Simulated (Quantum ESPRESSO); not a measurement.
**CdS (Greenockite): zone-centre phonons**

Aim: the zone-centre modes of CdS (Greenockite).

Main program and level: Quantum ESPRESSO 7.5; DFT LDA, scalar-relativistic, plane waves, GBRV ultrasoft pseudopotentials.

This is a report of a sequence of runs, with most program output left out.

The database entry behind the starting cell differs from later determinations by our own check (about 0.35 % long), so it need not match the best structure at ambient conditions.

## 1. Starting point

It takes space group P6_3mc (No. 186, hexagonal). Conventional cell: a = 4.150 Å, b = 4.150 Å, c = 6.737 Å, α = 90.00°, β = 90.00°, γ = 120.00°. Nearest to Cd lie 4 S at 2.53 to 2.54 Å. Nearest to S lie 4 Cd at 2.53 to 2.54 Å. Farther neighbours and most contacts between anions are not listed.

## 2. A probe with smearing

A cheap run with smearing and empty bands tells whether the crystal has a gap, which decides between fixed occupations and smearing later on.

probe.in

```
&control
   calculation = 'scf'
   prefix = 'x'
   outdir = './tmp'
   pseudo_dir = './pseudo'
   tprnfor = .true.
   tstress = .true.
   verbosity = 'high'
/
&system
   ibrav = 0
   nat = 4
   ntyp = 2
   ecutwfc = 50.0
   ecutrho = 400.0
   occupations = 'smearing'
   smearing = 'gaussian'
   degauss = 0.01
/
&electrons
   conv_thr = 1.0d-07
   mixing_beta = 0.7
   electron_maxstep = 100
/
ATOMIC_SPECIES
 Cd    112.4140  Cd.upf
 S      32.0600  S.upf
CELL_PARAMETERS angstrom
     4.150000000    0.000000000    0.000000000
    -2.075000000    3.594005430    0.000000000
     0.000000000    0.000000000    6.737000000
ATOMIC_POSITIONS crystal
 Cd     0.333333330   0.666666670   0.000000000
 Cd     0.666666670   0.333333330   0.500000000
 S      0.333333330   0.666666670   0.375000000
 S      0.666666670   0.333333330   0.875000000
K_POINTS automatic
 6 6 4 0 0 0
```

On the command line:

```bash
$ OMP_NUM_THREADS=1 mpirun -n 4 pw.x -nk 4 -in probe.in > probe.out
```

It took 15 s on 4 MPI ranks of Arm Neoverse V1, shared host.

Numbers from this step:

```yaml
volume_per_atom: 25.12 Å³
pressure: -3.159 GPa
gap_on_the_k_mesh: 0.8779 eV
```

A gap of 0.88 eV opens on this mesh, so the crystal is taken as an insulator; the start stands at -3.2 GPa.

## 3. Relaxing the cell and atoms

The relaxation runs at a cutoff a fifth above that of the response, since stress converges more slowly with the basis than frequencies do. Forces and stress are brought to rest with tight thresholds.

relax.in

```
&control
   calculation = 'vc-relax'
   prefix = 'x'
   outdir = './tmp'
   pseudo_dir = './pseudo'
   tprnfor = .true.
   tstress = .true.
   forc_conv_thr = 2.0d-05
   etot_conv_thr = 1.0d-07
   nstep = 40
/
&system
   ibrav = 0
   nat = 4
   ntyp = 2
   ecutwfc = 60
   ecutrho = 480.0
   occupations = 'fixed'
   nbnd = 20
/
&electrons
   conv_thr = 1.0d-11
   mixing_beta = 0.7
   electron_maxstep = 100
/
&ions
/
&cell
   press_conv_thr = 0.2
/
ATOMIC_SPECIES
 Cd    112.4140  Cd.upf
 S      32.0600  S.upf
CELL_PARAMETERS angstrom
     4.150000000    0.000000000    0.000000000
    -2.075000000    3.594005430    0.000000000
     0.000000000    0.000000000    6.737000000
ATOMIC_POSITIONS crystal
 Cd     0.333333330   0.666666670   0.000000000
 Cd     0.666666670   0.333333330   0.500000000
 S      0.333333330   0.666666670   0.375000000
 S      0.666666670   0.333333330   0.875000000
K_POINTS automatic
 9 9 4 0 0 0
```

On the command line:

```bash
$ OMP_NUM_THREADS=1 mpirun -n 4 pw.x -nk 4 -in relax.in > relax.out
```

The job ended after 3.4 min (4 MPI ranks).

The run stopped without converging: the BFGS search stopped short of its thresholds.

Forces and stress had fallen to the noise beside the minimum, so the last cell was taken on.

Over 7 steps the volume went from 25.12 to 23.79 Å³ an atom and the energy fell by 15.3 meV an atom.

## 4. Ground state

The response is built on this ground state, so it is converged far tighter than an energy would need. With a gap, occupations are fixed, which also allows the response to an electric field.

scf.in

```
&control
   calculation = 'scf'
   prefix = 'x'
   outdir = './tmp'
   pseudo_dir = './pseudo'
   tprnfor = .true.
   tstress = .true.
/
&system
   ibrav = 0
   nat = 4
   ntyp = 2
   ecutwfc = 50.0
   ecutrho = 400.0
   occupations = 'fixed'
   nbnd = 20
/
&electrons
   conv_thr = 1.0d-12
   mixing_beta = 0.7
   electron_maxstep = 100
/
ATOMIC_SPECIES
 Cd    112.4140  Cd.upf
 S      32.0600  S.upf
CELL_PARAMETERS angstrom
     4.070990630    0.000000000    0.000000000
    -2.035495315    3.525581304    0.000000000
     0.000000000    0.000000000    6.631332077
ATOMIC_POSITIONS crystal
 Cd     0.333333333   0.666666667  -0.000588205
 Cd     0.666666667   0.333333333   0.499411795
 S      0.333333333   0.666666667   0.375588205
 S      0.666666667   0.333333333   0.875588205
K_POINTS automatic
 9 9 4 0 0 0
```

On the command line:

```bash
$ OMP_NUM_THREADS=1 mpirun -n 4 pw.x -nk 4 -in scf.in > scf.out
```

Elapsed: 36 s, on 4 MPI ranks; 2.4 min of CPU time.

This step gave:

- volume per atom: 23.79 Å³
- pressure: 0.1607 GPa
- gap on the k-mesh: 0.9966 eV

The cell stands at 0.16 GPa, close enough for phonons.

## 5. Linear response at Γ

At q = 0 one unit cell holds all displacements; symmetry groups them into irreducible representations that are solved one by one. The response to a field gives ε∞ and the Born charges, which polar modes need.

ph.in

```
phonons
&inputph
   prefix = 'x'
   outdir = './tmp'
   fildyn = 'g.dyn'
   tr2_ph = 1.0d-18
   epsil = .true.
/
0.000000000000 0.000000000000 0.000000000000
```

On the command line:

```bash
$ OMP_NUM_THREADS=1 mpirun -n 4 ph.x -nk 4 -in ph.in > ph.out
```

Wall time 18 min (4 MPI ranks).

Numbers from this step:

| Item | Value |
| --- | --- |
| miss of the charge sum rule | 0.02616 e |
| largest acoustic frequency at the zone centre before the sum rule | -6.91 cm⁻¹ |
| highest optical zone-centre mode (no LO-TO term) | 310.5 cm⁻¹ |
| lowest optical zone-centre mode | 40.08 cm⁻¹ |
| mean high-frequency dielectric constant | 6.968 |
| largest Born charge in size (third of the trace) | 2.125 e |

Born charge (rows field, columns displacement), before the sum rule (e), principal values of the symmetric part by kind of site:

| atom | atoms with these values | low | middle | high | mean |
| --- | --- | --- | --- | --- | --- |
| Cd1 | 2 | 2.08 | 2.08 | 2.18 | 2.11 |
| S3 | 2 | -2.20 | -2.09 | -2.09 | -2.13 |

In full for Cd1:

```
2.08 0.00 0.00
0.00 2.08 0.00
0.00 0.00 2.18
```

High-frequency dielectric tensor:

```
6.92 0.00 0.00
0.00 6.92 0.00
0.00 0.00 7.06
```

The acoustic modes at Γ come out as far as 6.9 cm⁻¹ from zero, where they should vanish, a small numerical error; the Born charges miss their sum rule by 0.026 e, which is fair.

## 6. Zone-centre analysis

A rigid shift of the crystal must cost nothing, but grids and finite bases break this; the acoustic sum rule is imposed before the matrix is diagonalised again. With Born charges the intensities follow, and the static dielectric tensor.

dynmat.in

```
&input
   fildyn = 'g.dyn'
   asr = 'crystal'
   fileig = 'dynmat.eig'
   lperm = .true.
/
```

On the command line:

```bash
$ dynmat.x -in dynmat.in > dynmat.out
```

Elapsed: 0.47 s, on 1 thread.

Read from the output:

- mean static dielectric constant: 9.982

Unit eigenvectors of the mass-weighted matrix after the sum rule; no LO-TO term. The modes at Γ (shares of kinetic energy by element, %):

| mode | frequency (cm⁻¹) | symmetry | Cd % | S % |
| --- | --- | --- | --- | --- |
| 1 | 0.0 | acoustic | 78 | 22 |
| 2 | 0.0 | acoustic | 78 | 22 |
| 3 | 0.0 | acoustic | 78 | 22 |
| 4 | 40.1 | E2 | 83 | 17 |
| 5 | 40.1 | E2 | 83 | 17 |
| 6 | 137.5 | B1 | 97 | 3 |
| 7 | 244.1 | A1 | 22 | 78 |
| 8 | 251.3 | E1 | 22 | 78 |
| 9 | 251.3 | E1 | 22 | 78 |
| 10 | 264.9 | E2 | 17 | 83 |
| 11 | 264.9 | E2 | 17 | 83 |
| 12 | 310.5 | B1 | 3 | 97 |

Displacements in mode 4 (40.1 cm⁻¹), the largest set to 1:
```
Cd1  0.38  1.00  0.00
Cd2 -0.38 -1.00  0.00
S3  -0.33 -0.86  0.00
S4   0.33  0.86  0.00
```

Displacements in mode 12 (310.5 cm⁻¹), the largest set to 1:
```
Cd1  0.00  0.00 -0.10
Cd2  0.00  0.00  0.10
S3   0.00  0.00  1.00
S4   0.00  0.00 -1.00
```

Degenerate modes summed, no LO-TO term. Infrared lines, with heights relative to the strongest:

| position (cm⁻¹) | lines merged | label | IR intensity, relative |
| --- | --- | --- | --- |
| 40 | 2 | E2 | 0.0 |
| 137 | 1 | B1 | 0.0 |
| 244 | 1 | A1 | 55 |
| 251 | 2 | E1 | 100 |
| 265 | 2 | E2 | 0.0 |
| 310 | 1 | B1 | 0.0 |

Static dielectric tensor (ions relaxed, fixed cell):

```
 9.77  0.00  0.00
 0.00  9.77  0.00
 0.00  0.00 10.40
```

The rule moves no optical mode by more than 0.1 cm⁻¹.

## 7. Modes along a direction of q (1 0 0)

A longitudinal polar mode sets up a macroscopic field that stiffens it; the term hangs on the direction from which q goes to zero.

dynmat.in

```
&input
   fildyn = 'g.dyn'
   asr = 'crystal'
   fileig = 'dynmat.eig'
   q(1) = 1.0
   q(2) = 0.0
   q(3) = 0.0
/
```

On the command line:

```bash
$ dynmat.x -in dynmat.in > dynmat.out
```

The job ended after 0.45 s (1 thread).

Numbers from this step:

```yaml
highest_mode_moved_by_the_lo_to_term: 298.6 cm⁻¹
```

Zone-centre frequencies as printed; negative means imaginary. Modes:

| mode | frequency (cm⁻¹) |
| --- | --- |
| 1 | 0 |
| 2 | 0 |
| 3 | 0 |
| 4 | 40.08 |
| 5 | 40.08 |
| 6 | 137.5 |
| 7 | 244.1 |
| 8 | 251.3 |
| 9 | 264.9 |
| 10 | 264.9 |
| 11 | 298.6 |
| 12 | 310.5 |

The field moves one mode, from 251 to 299 cm⁻¹; the others stay.

## 8. Modes along a direction of q (0 0 1)

dynmat.in

```
&input
   fildyn = 'g.dyn'
   asr = 'crystal'
   fileig = 'dynmat.eig'
   q(1) = 0.0
   q(2) = 0.0
   q(3) = 1.0
/
```

On the command line:

```bash
$ dynmat.x -in dynmat.in > dynmat.out
```

The job ended after 0.45 s (1 thread).

Read from the output:

| Quantity | Value |
| --- | --- |
| highest mode moved by the LO-TO term | 296.2 cm⁻¹ |

Zone-centre frequencies as printed; negative means imaginary. Modes:

| mode | frequency (cm⁻¹) |
| --- | --- |
| 1 | 0 |
| 2 | 0 |
| 3 | 0 |
| 4 | 40.08 |
| 5 | 40.08 |
| 6 | 137.5 |
| 7 | 251.3 |
| 8 | 251.3 |
| 9 | 264.9 |
| 10 | 264.9 |
| 11 | 296.2 |
| 12 | 310.5 |

The field moves one mode, from 244 to 296 cm⁻¹; the others stay.

## 9. Modes along a direction of q (1 1 1)

dynmat.in

```
&input
   fildyn = 'g.dyn'
   asr = 'crystal'
   fileig = 'dynmat.eig'
   q(1) = 1.0
   q(2) = 1.0
   q(3) = 1.0
/
```

On the command line:

```bash
$ dynmat.x -in dynmat.in > dynmat.out
```

Run time: 0.45 s. Hardware: 1 thread.

Numbers from this step:

| Item | Value |
| --- | --- |
| highest mode moved by the LO-TO term | 297.9 cm⁻¹ |

Zone-centre frequencies as printed; negative means imaginary. Modes:

| mode | frequency (cm⁻¹) |
| --- | --- |
| 1 | 0 |
| 2 | 0 |
| 3 | 0 |
| 4 | 40.08 |
| 5 | 40.08 |
| 6 | 137.5 |
| 7 | 246.5 |
| 8 | 251.3 |
| 9 | 264.9 |
| 10 | 264.9 |
| 11 | 297.9 |
| 12 | 310.5 |

The field moves 2 modes; the highest of them now lies at 298 cm⁻¹, where the highest that moved away lay at 251.

## 10. Results

```
volume per atom                                                                         : 23.8 Å³
gap on the k-mesh                                                                       : 0.997 eV
highest optical zone-centre mode (no LO-TO term)                                        : 310.5 cm⁻¹
lowest optical zone-centre mode                                                         : 40.1 cm⁻¹
highest mode moved by the LO-TO term (probably not converged in the k mesh)             : 298.6 cm⁻¹
mean high-frequency dielectric constant (probably not converged in the k mesh)          : 6.97
largest Born charge in size (third of the trace) (probably not converged in the k mesh) : 2.13 e
mean static dielectric constant (probably not converged in the k mesh)                  : 9.98
imaginary optical modes at the zone centre (no q mesh in this session)                  : none
```

**Reading.** At the LDA level the optical modes of CdS (Greenockite) at the zone centre (no LO-TO term) run from 40 to 310 cm⁻¹. Along the directions run, the highest mode that the macroscopic field moves lies at 299 cm⁻¹. Lattice motion raises the mean dielectric constant from 6.968 to 9.982. ε∞, the Born charges and what follows from them are probably not converged in the k mesh. Of the 9 optical modes, 4 are Raman active alone, 2 are silent and 3 are both infrared and Raman active. These are harmonic frequencies at zero temperature: anharmonic shifts and linewidths and thermal expansion are left out.

[Host names and launcher messages were left out of these logs when they were recorded.]

[Logs are printed without paths, hosts, clocks, repeated set-up lines and the standing remarks that a program may print on its own settings, such as how far it seeks lower states.]

[Hosts, paths, dates, database ids (printed as entryN), source tags and the programs' standing remarks are cut or masked in the printed files.]
